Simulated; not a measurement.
# Bands, cutoff and cost in G0W0 for LuBi2O4Cl (P4/mmm)

How do accuracy and time trade against each other in G0W0 on LuBi2O4Cl (P4/mmm)?

Method: G0W0 on r2SCAN, plane waves, PAW.

In doubt: one-shot GW on d or f shells is unsure, so the values of those runs are not to be relied on.

## (1) Set-up

Symmetry: P4/mmm, No. 123, tetragonal system. Conventional cell: a = 3.823 Å, b = 3.823 Å, c = 8.856 Å, α = 90.00°, β = 90.00°, γ = 90.00°. Nearest to Lu lie 8 O at 2.34 Å. Bi has 4 O at 2.23 Å nearest. Cl has 8 Bi at 3.33 Å nearest. Nearest to O lie 2 Bi at 2.23 Å and 2 Lu at 2.34 Å. Farther neighbours and most contacts between anions are not listed.

The cell and positions come from the Crystallography Open Database and are kept as given unless a step says otherwise. Spin-orbit coupling is left out unless a step names it.

## (2) 339 empty bands, screening to 110 eV

Now the one-shot GW correction: screening in the RPA, then the self-energy of the levels asked for. This step takes hard PAW files.

input.yaml reads:

```yaml
crystal:
  lattice:
    - [3.8232, 0.0, 0.0]
    - [0.0, 3.8232, 0.0]
    - [0.0, 0.0, 8.856]
  atoms:
    - { symbol: Lu, position: [0.0, 0.0, 0.0] }
    - { symbol: Bi, position: [0.5, 0.5, 0.7193] }
    - { symbol: Bi, position: [0.5, 0.5, 0.2807] }
    - { symbol: Cl, position: [0.0, 0.0, 0.5] }
    - { symbol: O, position: [0.5, 0.0, 0.848] }
    - { symbol: O, position: [0.0, 0.5, 0.848] }
    - { symbol: O, position: [0.5, 0.0, 0.152] }
    - { symbol: O, position: [0.0, 0.5, 0.152] }
kpoints:
  mp_grid: { grid: [6, 6, 2] }
hamiltonian:
  xc: r2scan
  pseudopotentials: { kind: paw, source: dft }
scf:
  occupations: { method: fixed }
gw:
  n_empty_bands: 339
  ecut_chi: 110.0
  qp_bands: [v2, c2]
  qp_kpoints: band_edges
  screening: { model: contour_deformation }
```

Launch:

```sh
dft run input.yaml --threads 4 --pin off --max-ram 138240MiB --backend cuda --events-out ev --progress --plain --runs-dir out --devices 1 --max-vram 26GiB
```

Numbers of over 12 decimals in the logs are rounded to 6 here.

Output:

```text
GPUs: using 1 of 1 available (devices: 1).
Engine: dft, x86_64-unknown-linux-gnu
Pseudopotentials: kind: paw
Pseudopotential: Lu, paw, valence charge 25, recommended cutoff 680 eV (normal), Lu.paw
Pseudopotential: Bi, paw, valence charge 23, recommended cutoff 500 eV (normal), Bi.paw
Pseudopotential: Cl, paw, valence charge 7, recommended cutoff 660 eV (normal), Cl.paw
Pseudopotential: O, paw, valence charge 6, recommended cutoff 1050 eV (meta_gga), O.paw
Functional definition: r2SCAN
  parameter k0 = 0.174
  parameter k1 = 0.065
  parameter a1 = 4.9479
  exchange = r2scan_x(k0 = k0, k1 = k1, a1 = a1)
  correlation = r2scan_c
device memory: the entry about to start is reckoned to put 6.3 GiB on a device that reports 55.8 GiB free (of which the cap on the GPU budget leaves the run 26.0 GiB)
GPU FFT provider: cuFFT
GPU libraries: cuBLAS 13.8.2, cuFFT 12.4.0, cuSOLVER 12.3.4
Crystal: 8 atoms, lattice volume = 129.447 Å³
Basis set: ecut = 1050 eV, 10035 PW (Γ), exchange–correlation on 192×192×432 points (64 copies of the dense FFT grid, shifted against one another)
Bands: 62, of which v1, the nominal top of the filled ones, is band 51 counted from 1 (50 counted from 0)
Symmetry: 16 space group operations
Space group: P4/mmm (ITA 123), of the structure as read, at distance tolerance 5.1e-5 Å
k-points: 20 of 72
Non-local potential: Lu, projectors of the file, l = 0: 3, l = 1: 3, l = 2: 2, l = 3: 3
Non-local potential: Bi, projectors of the file, l = 0: 3, l = 1: 3, l = 2: 3, l = 3: 2
Non-local potential: Cl, projectors of the file, l = 0: 2, l = 1: 2, l = 2: 2, l = 3: 1
Non-local potential: O, projectors of the file, l = 0: 2, l = 1: 2, l = 2: 1
PAW form: soft (Blöchl's): semilocal exchange-correlation on the pseudo side does not see the compensation charge
PAW frozen core: Lu, regenerated for the run's functional (the file was generated under x = pbe(κ = 0.804, μ = 0.219515), c = pbe(β = 0.066725))
PAW frozen core: Bi, regenerated for the run's functional (the file was generated under x = pbe(κ = 0.804, μ = 0.219515), c = pbe(β = 0.066725))
PAW frozen core: Cl, regenerated for the run's functional (the file was generated under x = pbe(κ = 0.804, μ = 0.219515), c = pbe(β = 0.066725))
PAW frozen core: O, regenerated for the run's functional (the file was generated under x = pbe(κ = 0.804, μ = 0.219515), c = pbe(β = 0.066725))
PAW one-centre angular grid: Lu, 974 points (default); XC on 224 Gauss nodes
PAW one-centre angular grid: Bi, 590 points (default); XC on 241 of its mesh's 495 points in the sphere
PAW one-centre angular grid: Cl, 302 points (default); XC on 160 Gauss nodes
PAW one-centre angular grid: O, 302 points (default); XC on 160 Gauss nodes
Initial density: superposition of atomic densities (chi_scale 0.1, normalization cell, long waves kept (reshape's long-wave potential 0.16 eV rms))
Initial wavefunctions: pseudopotential atomic-orbital guess
GPU buffer pool allocated for 248832 grid points (all kernels)
GPU transforms: local potential and band sums: pruned to the plane-wave sphere, on 45×45×96
Functional: x = r2scan, c = r2scan; τ floored in thin density (d = 2e-4 eV/Å³)
SCF iter   1: F=—  HF=-50298.898560 eV  |F-HF|=—  |Δ(HF+E_count)|=         —  Δρ=8.47e-2  dr2=1.97e1  dr2_τ=1.20e0  ethr=3.10e-3  ⟨swp⟩=5.0  Hψ=4478  notcnv=0  defer=161
preconditioner: auto → Resta (q_TF=auto, 2.622 Å⁻¹)  ε∞=3.8  [insulator: Δε(μ)=1.306 eV  Ē_g=17.144 eV  n_scr=38 (ndim 8)  ℏωp=28.8 eV  f_vac=0.000  ε∞_Penn≈3.8]
SCF iter   2: F=—  HF=-50294.640325 eV  |F-HF|=—  |Δ(HF+E_count)|=    4.26e0  Δρ=3.86e-2  dr2=2.26e0  dr2_τ=2.94e-1  ethr=3.10e-3  ⟨swp⟩=5.0  Hψ=2704  notcnv=0  defer=143
SCF iter   3: F=—  HF=-50294.159784 eV  |F-HF|=—  |Δ(HF+E_count)|=   4.81e-1  Δρ=2.23e-2  dr2=6.49e-1  dr2_τ=9.37e-2  ethr=2.22e-3  ⟨swp⟩=3.6  Hψ=2090  notcnv=0  defer=156
SCF iter   4: F=—  HF=-50294.042744 eV  |F-HF|=—  |Δ(HF+E_count)|=   1.17e-1  Δρ=8.18e-3  dr2=7.15e-2  dr2_τ=1.36e-2  ethr=6.36e-4  ⟨swp⟩=2.9  Hψ=2601  notcnv=0  defer=137
SCF iter   5: F=—  HF=-50294.040190 eV  |F-HF|=—  |Δ(HF+E_count)|=   2.55e-3  Δρ=2.64e-3  dr2=1.05e-2  dr2_τ=2.91e-3  ethr=7.01e-5  ⟨swp⟩=4.0  Hψ=2105  notcnv=0  defer=175
SCF iter   6: F=—  HF=-50294.040619 eV  |F-HF|=—  |Δ(HF+E_count)|=   4.29e-4  Δρ=9.13e-4  dr2=9.70e-4  dr2_τ=4.96e-4  ethr=1.02e-5  ⟨swp⟩=3.7  Hψ=1728  notcnv=0  defer=179
SCF iter   7: F=—  HF=-50294.040655 eV  |F-HF|=—  |Δ(HF+E_count)|=   3.55e-5  Δρ=4.21e-4  dr2=1.86e-4  dr2_τ=9.76e-5  ethr=9.51e-7  ⟨swp⟩=2.4  Hψ=1856  notcnv=0  defer=177
SCF iter   8: F=—  HF=-50294.040662 eV  |F-HF|=—  |Δ(HF+E_count)|=   6.85e-6  Δρ=8.46e-5  dr2=9.19e-6  dr2_τ=6.67e-7  ethr=1.83e-7  ⟨swp⟩=2.8  Hψ=1817  notcnv=0  defer=101
SCF iter   9: F=—  HF=-50294.040664 eV  |F-HF|=—  |Δ(HF+E_count)|=   2.06e-6  Δρ=1.87e-5  dr2=5.47e-7  dr2_τ=8.19e-8  ethr=9.01e-9  ⟨swp⟩=2.0  Hψ=1782  notcnv=0  defer=87
SCF iter  10: F=-50294.040664 eV  HF=-50294.040664 eV  |F-HF|=8.01e-9  |Δ(HF+E_count)|=   7.64e-8  Δρ=4.32e-6  dr2=2.86e-8  dr2_τ=8.99e-9  ethr=9.80e-11  ⟨swp⟩=17.0  Hψ=6870  notcnv=0
SCF 1 converged in 10 iterations: F = -50294.040664 eV  dr2 = 2.86e-8
  greatest PAW one-centre occupation: 1.000 electrons in one spin orbital (limit 2), on the Bi atom at site 2 (counted from 0), in its partial waves of l = 0
device memory: the entry about to start is reckoned to put 5.5 GiB (of the 6.3 GiB reckoned in all, the device holds 0.8 GiB already) on a device that reports 54.9 GiB free (of which the cap on the GPU budget leaves the run 25.2 GiB)
NSCF: frozen V_eff on 20 k-points, pencils in batches of 32, up to order 248
the band table was solved once the SCF had ended and its energy, with any forces and stress, was formed, with the checks that follow a solve (5430 applications of the Hamiltonian). They found nothing against the state; the energy, forces and stress were not computed again (output.eigenvalues in the input reference)
device memory: the entry about to start is reckoned to put 6.5 GiB on a device that reports 55.7 GiB free (of which the cap on the GPU budget leaves the run 26.0 GiB)
NSCF: frozen V_eff on 20 k-points
G₀W₀ screening: q 1/20
[... further progress lines ...]
SCF converged after 10 iterations
Free energy (F): -50294.040664 eV
Harris-Foulkes:  -50294.040664 eV  (|F-HF|=8.01e-9)
Internal energy: -50294.040664 eV  (E = F + TS)
E sigma→0 (E₀):  -50294.040664 eV
Fermi energy:    10.555948 eV
--- Per-component energies (eV) ---
  E_band       = -1695.013991
  E_kinetic    = 2864.405674
  E_local      = -23815.343175  (includes V_loc(G=0)·N_el)
  E_nonlocal   = 5378.778991
  E_hartree    = 8591.331733
  E_xc         = -2153.480925
  E_vxc        = -1544.491288  (∫ρ·V_xc dr)
  E_paw        = -29427.127595  (= ΣΔE_a)
  E_vpaw       = -1859.099900  (= ΣTr[D̂ρ^β])
  E_aug_tail   = -0.000022  (compensation charges beyond the density's cutoff)
  E_vtau       = 98.061867  (kinetic-family band-sum trace: ∫τ·v_τ [+ j·A + Jᵃ·Aᵃ] dr)
  E_ewald      = -11732.842606
  E_core_change = 0.237262  (= ΣΔE_core)
  E_smearing   = -0.000000  (= −TS)
  E_closure    = 0.000000  (closes the sum)
  Σ components = -50294.040664   (vs F -50294.040664, Δ=0.00e0)
--- Band table (eV; the first three rows and the last of 20) ---
  k-point 0: bands = [... 47 lower, 9.7663, 9.7663, 9.7776, 10.2536, 12.2803, 14.9998, 16.4985, 16.4985, ... 7 higher]
  k-point 1: bands = [... 47 lower, 9.7673, 9.7673, 9.7708, 9.8457, 12.8582, 14.3162, 16.5392, 16.5392, ... 7 higher]
  k-point 2: bands = [... 47 lower, 9.4847, 9.5847, 9.6482, 10.2971, 13.2436, 15.1033, 15.8505, 16.7125, ... 7 higher]
  k-point 19: bands = [... 47 lower, 9.5152, 9.6092, 9.7654, 10.5559, 14.5734, 14.5734, 16.1209, 16.1209, ... 7 higher]
--- G₀W₀: contour deformation, 7 samples at zero and on the imaginary axis and 2 off it, 72 q-points, 339 empty bands' worth ---
  eigenvalues of the whole cell's RPA ε∞ on this k-mesh (on a slab, of 1 + 4πα/V) = 4.5800, 4.9612, 4.9612; static W/v taken at q = 0 is 0.208396
  gw.qp_kpoints: band_edges: 20 of 20 stored k-points solved, in 2 passes; an edge of the gap read off the rows below is read off those points alone
    ik  band        ε_KS         Σx   Σc(E_QP)       V_xc       Z   E_QP_lin       E_QP  E_QP is
     0    50      9.7776   -35.2817     5.5030   -29.1083  0.7553     9.1006     9.1071  root
     0    51     10.2536   -27.7481     3.8326   -23.5788  0.7696     9.9156     9.9170  root
     0    52     12.2803    -9.6424    -3.2967   -13.2416  0.8340    12.5836    12.5829  root
     0    53     14.9998   -10.6341    -3.8121   -14.9510  0.8186    15.5075    15.5046  root
     1    50      9.7708   -35.2976     5.5044   -29.1169  0.7554     9.0878     9.0945  root
     1    51      9.8457   -28.8815     4.3023   -24.0420  0.7656     9.3044     9.3083  root
     1    52     12.8582   -10.7038    -3.3397   -14.4574  0.8284    13.2734    13.2721  root
     1    53     14.3162   -10.3986    -3.5115   -14.3437  0.8226    14.7516    14.7498  root
     2    50      9.6482   -35.8815     5.5751   -29.5549  0.7558     8.8883     8.8968  root
     2    51     10.2971   -26.5157     3.5969   -22.6381  0.7717    10.0155    10.0164  root
     2    52     13.2436   -10.8640    -3.2349   -14.5438  0.8226    13.6901    13.6885  root
     2    53     15.1033   -10.4745    -3.8218   -14.8502  0.8186    15.6607    15.6572  root
     3    50      9.7014   -35.3375     5.5239   -29.1058  0.7553     8.9862     8.9937  root
     3    51     10.0184   -26.8349     3.8383   -22.5619  0.7691     9.5813     9.5837  root
     3    52     13.7579   -11.5906    -3.3374   -15.4684  0.8177    14.3008    14.2982  root
     3    53     14.3410    -9.8679    -3.6039   -13.9286  0.8252    14.7998    14.7978  root
     4    50      9.7251   -25.3036     3.2683   -21.5168  0.7765     9.2032     9.2066  root
     4    51     10.1684   -25.3410     3.5262   -21.5774  0.7712     9.9304     9.9311  root
     4    52     14.4551    -9.9115    -3.5374   -13.9156  0.8216    14.9239    14.9218  root
     4    53     14.9607   -11.6672    -3.5859   -15.9171  0.8050    15.6296    15.6246  root
     5    50      9.5093   -29.0527     3.9455   -24.4831  0.7722     8.8800     8.8852  root
     5    51     10.2434   -24.0705     3.1310   -20.6278  0.7762     9.9306     9.9317  root
     5    52     14.9723   -10.3198    -3.7444   -14.6398  0.8181    15.5515    15.5480  root
     5    53     15.0543   -11.2589    -3.4090   -15.2668  0.8088    15.6570    15.6532  root
[...]
18    50      9.7655   -26.0475     4.0835   -21.9628  0.7564     9.7641     9.7641  root
    18    51     10.5559   -34.6412     5.6220   -28.4458  0.7587     9.9781     9.9826  root
    18    52     14.8133   -10.8128    -3.4037   -14.8580  0.8131    15.4588    15.4548  root
    18    53     14.8133   -10.8128    -3.4037   -14.8580  0.8131    15.4588    15.4548  root
    19    50      9.7654   -26.0475     4.0837   -21.9624  0.7564     9.7640     9.7640  root
    19    51     10.5559   -34.6422     5.6229   -28.4457  0.7587     9.9777     9.9822  root
    19    52     14.5734   -10.2743    -3.4104   -14.2450  0.8174    15.1367    15.1337  root
    19    53     14.5734   -10.2743    -3.4104   -14.2450  0.8174    15.1367    15.1337  root
```

Run time: 1.7 min. Hardware: 1 × NVIDIA H100 80GB HBM3 (shared by 3 runs) with 4 threads of AMD EPYC 7R13 (Zen 3), shared host; peak memory 3.8 GiB; 3.1 min of CPU time.

In the SCF lines HF is the Harris–Foulkes energy and dr2 the Hartree energy of the density residual, in eV; the loop may stop once dr2 is under the threshold and the program's other checks hold. Hψ counts applications of the Hamiltonian.

This step gave:

- bands summed: 390
- RPA ε∞ on this mesh (eigenvalues): 4.580, 4.961, 4.961
- plane waves in the screening matrix: 339
- q-points in the mesh: 72
- G0W0 gap on the mesh: 2.517 eV
- k of the valence top: 0, -0.5, -0.5
- k of the conduction bottom: 0, 0, 0
- starting gap on the mesh: 1.724 eV
- Z at the valence top: 0.7798
- Z at the conduction bottom: 0.8340
- least direct G0W0 gap on the computed points: 2.666 eV

The gap on the mesh goes from 1.72 eV to 2.52 eV, a correction of +0.79 eV, though a band edge has moved to another state.

## (3) 769 empty bands, screening to 190 eV

Bands and screening cutoff are moved together, since each hides the error of the other.

input.yaml, as its differences from that of step 2:

```diff
@@ -22,4 +22,4 @@
 gw:
-  n_empty_bands: 339
-  ecut_chi: 110.0
+  n_empty_bands: 769
+  ecut_chi: 190.0
   qp_bands: [v2, c2]
```

Output:

```text
GPUs: using 1 of 1 available (devices: 1).
[...]
GPU FFT provider: cuFFT
GPU libraries: cuBLAS 13.8.2, cuFFT 12.4.0, cuSOLVER 12.3.4
Crystal: 8 atoms, lattice volume = 129.447 Å³
Basis set: ecut = 1050 eV, 10035 PW (Γ), exchange–correlation on 192×192×432 points (64 copies of the dense FFT grid, shifted against one another)
Bands: 62, of which v1, the nominal top of the filled ones, is band 51 counted from 1 (50 counted from 0)
Symmetry: 16 space group operations
[...]
k-points: 20 of 72
[...]
GPU buffer pool allocated for 248832 grid points (all kernels)
[...]
SCF iter   1: F=—  HF=-50298.898560 eV  |F-HF|=—  |Δ(HF+E_count)|=         —  Δρ=8.47e-2  dr2=1.97e1  dr2_τ=1.20e0  ethr=3.10e-3  ⟨swp⟩=5.0  Hψ=4478  notcnv=0  defer=161
[...]
SCF iter  10: F=-50294.040664 eV  HF=-50294.040664 eV  |F-HF|=8.01e-9  |Δ(HF+E_count)|=   7.64e-8  Δρ=4.32e-6  dr2=2.86e-8  dr2_τ=8.99e-9  ethr=9.80e-11  ⟨swp⟩=17.0  Hψ=6870  notcnv=0
SCF 1 converged in 10 iterations: F = -50294.040664 eV  dr2 = 2.86e-8
[...]
NSCF: frozen V_eff on 20 k-points, pencils in batches of 32, up to order 248
[...]
NSCF: frozen V_eff on 20 k-points
G₀W₀ screening: q 1/20
[... further progress lines ...]
SCF converged after 10 iterations
Free energy (F): -50294.040664 eV
[...]
Internal energy: -50294.040664 eV  (E = F + TS)
E sigma→0 (E₀):  -50294.040664 eV
Fermi energy:    10.555948 eV
[...]
--- Band table (eV; the first three rows and the last of 20) ---
  k-point 0: bands = [... 47 lower, 9.7663, 9.7663, 9.7776, 10.2536, 12.2803, 14.9998, 16.4985, 16.4985, ... 7 higher]
  k-point 1: bands = [... 47 lower, 9.7673, 9.7673, 9.7708, 9.8457, 12.8582, 14.3162, 16.5392, 16.5392, ... 7 higher]
  k-point 2: bands = [... 47 lower, 9.4847, 9.5847, 9.6482, 10.2971, 13.2436, 15.1033, 15.8505, 16.7125, ... 7 higher]
  k-point 19: bands = [... 47 lower, 9.5152, 9.6092, 9.7654, 10.5559, 14.5734, 14.5734, 16.1209, 16.1209, ... 7 higher]
[...]
valence top: of the k-points left out ik 13 came nearest to being solved in a further pass, in band 51 (counted from 1, as in the quasiparticle table): it holds the edge there only if its correction is more favourable than any solved in that band by at least 0.498 eV; those differ by 0.385 eV
    conduction bottom: of the k-points left out ik 12 came nearest to being solved in a further pass, in band 52 (counted from 1, as in the quasiparticle table): it holds the edge there only if its correction is more favourable than any solved in that band by at least 2.204 eV; those differ by 0.298 eV
[...]
0    50      9.7776   -35.2817     5.3837   -29.1083  0.7511     8.9786     8.9879  root
     0    51     10.2536   -27.7481     3.5983   -23.5788  0.7656     9.6785     9.6827  root
     0    52     12.2803    -9.6424    -3.4325   -13.2416  0.8330    12.4473    12.4470  root
     0    53     14.9998   -10.6341    -3.9858   -14.9510  0.8176    15.3322    15.3310  root
     1    50      9.7708   -35.2976     5.3866   -29.1169  0.7512     8.9674     8.9768  root
     1    51      9.8457   -28.8815     4.1256   -24.0420  0.7620     9.1245     9.1316  root
     1    52     12.8582   -10.7038    -3.5037   -14.4574  0.8270    13.1085    13.1080  root
     1    53     14.3162   -10.3986    -3.6752   -14.3437  0.8216    14.5868    14.5861  root
[...]
19    50      9.7654   -26.0475     3.7732   -21.9624  0.7513     9.4522     9.4535  root
    19    51     10.5559   -34.6422     5.4501   -28.4457  0.7554     9.8016     9.8093  root
    19    52     14.5734   -10.2743    -3.5703   -14.2450  0.8159    14.9752    14.9738  root
    19    53     14.5734   -10.2743    -3.5703   -14.2450  0.8159    14.9752    14.9738  root
```

Run time: 3.4 min. Hardware: 1 × NVIDIA H100 80GB HBM3 (shared by 3 runs) with 4 threads; peak memory 7.1 GiB.

This step gave:

| Property | Result |
| --- | --- |
| bands summed | 820 |
| RPA ε∞ on this mesh (eigenvalues) | 4.553, 4.922, 4.922 |
| plane waves in the screening matrix | 767 |
| q-points in the mesh | 72 |
| G0W0 gap on the mesh | 2.637 eV |
| k of the valence top | -0.5, -0.5, 0 |
| k of the conduction bottom | 0, 0, 0 |
| starting gap on the mesh | 1.724 eV |
| Z at the valence top | 0.7554 |
| Z at the conduction bottom | 0.8330 |
| least direct G0W0 gap on the computed points | 2.764 eV |

Against the run with 6×6×2 mesh, 339 empty bands, screening to 110 eV, hard PAW files, the gap moves by +0.12 eV.

## (4) 1304 empty bands, screening to 270 eV

input.yaml, as its differences from that of step 3:

```diff
@@ -22,4 +22,4 @@
 gw:
-  n_empty_bands: 769
-  ecut_chi: 190.0
+  n_empty_bands: 1304
+  ecut_chi: 270.0
   qp_bands: [v2, c2]
```

Output:

```text
GPUs: using 1 of 1 available (devices: 1).
[...]
GPU FFT provider: cuFFT
GPU libraries: cuBLAS 13.8.2, cuFFT 12.4.0, cuSOLVER 12.3.4
Crystal: 8 atoms, lattice volume = 129.447 Å³
Basis set: ecut = 1050 eV, 10035 PW (Γ), exchange–correlation on 192×192×432 points (64 copies of the dense FFT grid, shifted against one another)
Bands: 62, of which v1, the nominal top of the filled ones, is band 51 counted from 1 (50 counted from 0)
[...]
1    53     14.3162   -10.3986    -3.7450   -14.3437  0.8213    14.5167    14.5163  root
[...]
19    50      9.7654   -26.0475     3.6011   -21.9624  0.7490     9.2782     9.2814  root
    19    51     10.5559   -34.6422     5.3162   -28.4457  0.7541     9.6645     9.6755  root
    19    52     14.5734   -10.2743    -3.6470   -14.2450  0.8153    14.8981    14.8972  root
    19    53     14.5734   -10.2743    -3.6470   -14.2450  0.8153    14.8981    14.8972  root
[key lines of the parts left out:]
SCF converged after 10 iterations
Free energy (F): -50294.040664 eV
Fermi energy:    10.555948 eV
```

Wall time 4.3 min (1 × NVIDIA H100 80GB HBM3 (shared by 3 runs) with 4 threads); peak memory 13 GiB; 8.9 min of CPU time.

Numbers from this step:

* bands summed: 1355
* RPA ε∞ on this mesh (eigenvalues): 4.548, 4.911, 4.911
* plane waves in the screening matrix: 1303
* G0W0 gap on the mesh: 2.711 eV
* k of the valence top: -0.5, -0.5, 0
* k of the conduction bottom: 0, 0, 0
* starting gap on the mesh: 1.724 eV
* least direct G0W0 gap on the computed points: 2.841 eV

Against the run with 6×6×2 mesh, 769 empty bands, screening to 190 eV, hard PAW files, the gap moves by +0.07 eV.

(Part 1 of 2 ends here.)

[Paths, hosts, dates, memory and timing lines, banners, echoed tables and standing remarks are left out of the program output.]

[Logs are printed without paths, hosts, clocks, repeated set-up lines and the standing remarks that a program may print on its own settings, such as how far it seeks lower states.]

[Runs of the session that timed out or met a known fault of the program may be left out.]

[Cells called generated may have been cut or substituted from an entry of the Crystallography Open Database or the Materials Project.]

[Hosts, paths, dates, database ids (printed as entryN), source tags and the programs' standing remarks are cut or masked in the printed files.]
